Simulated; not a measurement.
# What a zero-field muon signal says of the site in LiF

Positive muons stop in LiF. The zero-field polarisation below is simulated for a site relaxed by PBE, from the dipoles of the nearest spin-1/2 nuclei alone.

Zero field, powder, muon with the nuclei of the cluster table alone, static positions. Muon polarisation, P(t) against time:

```csv
time (μs),"muon polarisation, P(t)"
0.0,1.000
0.5,0.565
1.0,0.152
1.5,0.495
2.0,0.707
2.5,0.401
3.0,0.359
3.5,0.535
4.0,0.329
4.5,0.271
5.0,0.757
5.5,0.835
6.0,0.273
6.5,0.248
7.0,0.818
7.5,0.789
8.0,0.287
8.5,0.309
9.0,0.539
9.5,0.378
10.0,0.382
10.5,0.689
11.0,0.517
11.5,0.156
12.0,0.528
12.5,0.998
13.0,0.602
13.5,0.152
14.0,0.471
14.5,0.723
15.0,0.423
```

**Question.** Which nuclei are coupled to the muon, and how far away are they?

The cluster is ¹⁹F at 1.15 Å and ¹⁹F at 1.15 Å. The muon's nearest atoms: F 1.15 Å, F 1.15 Å, Li 1.80 Å, Li 1.80 Å. Other geometries may fit nearly as well.

Wall times in the study that this comes from, which may hold more runs than are used here (relaxation of atoms and fields at the nuclei, Li13HF13, 27 atoms, k-mesh 2×2×2, cutoff 420 eV), all on 4 threads of Intel Xeon 6975P-C (Granite Rapids), shared host:

| level | charge | runs | wall time |
| --- | --- | --- | --- |
| PBE | +1 | 2 | 6.1 to 14 s each |
| PBE, spin-polarised | 0 | 2 | 16 to 23 s each |

[Logs are printed without paths, hosts, clocks, repeated set-up lines and the standing remarks that a program may print on its own settings, such as how far it seeks lower states.]

[Hosts, paths, dates, database ids (printed as entryN), source tags and the programs' standing remarks are cut or masked in the printed files.]
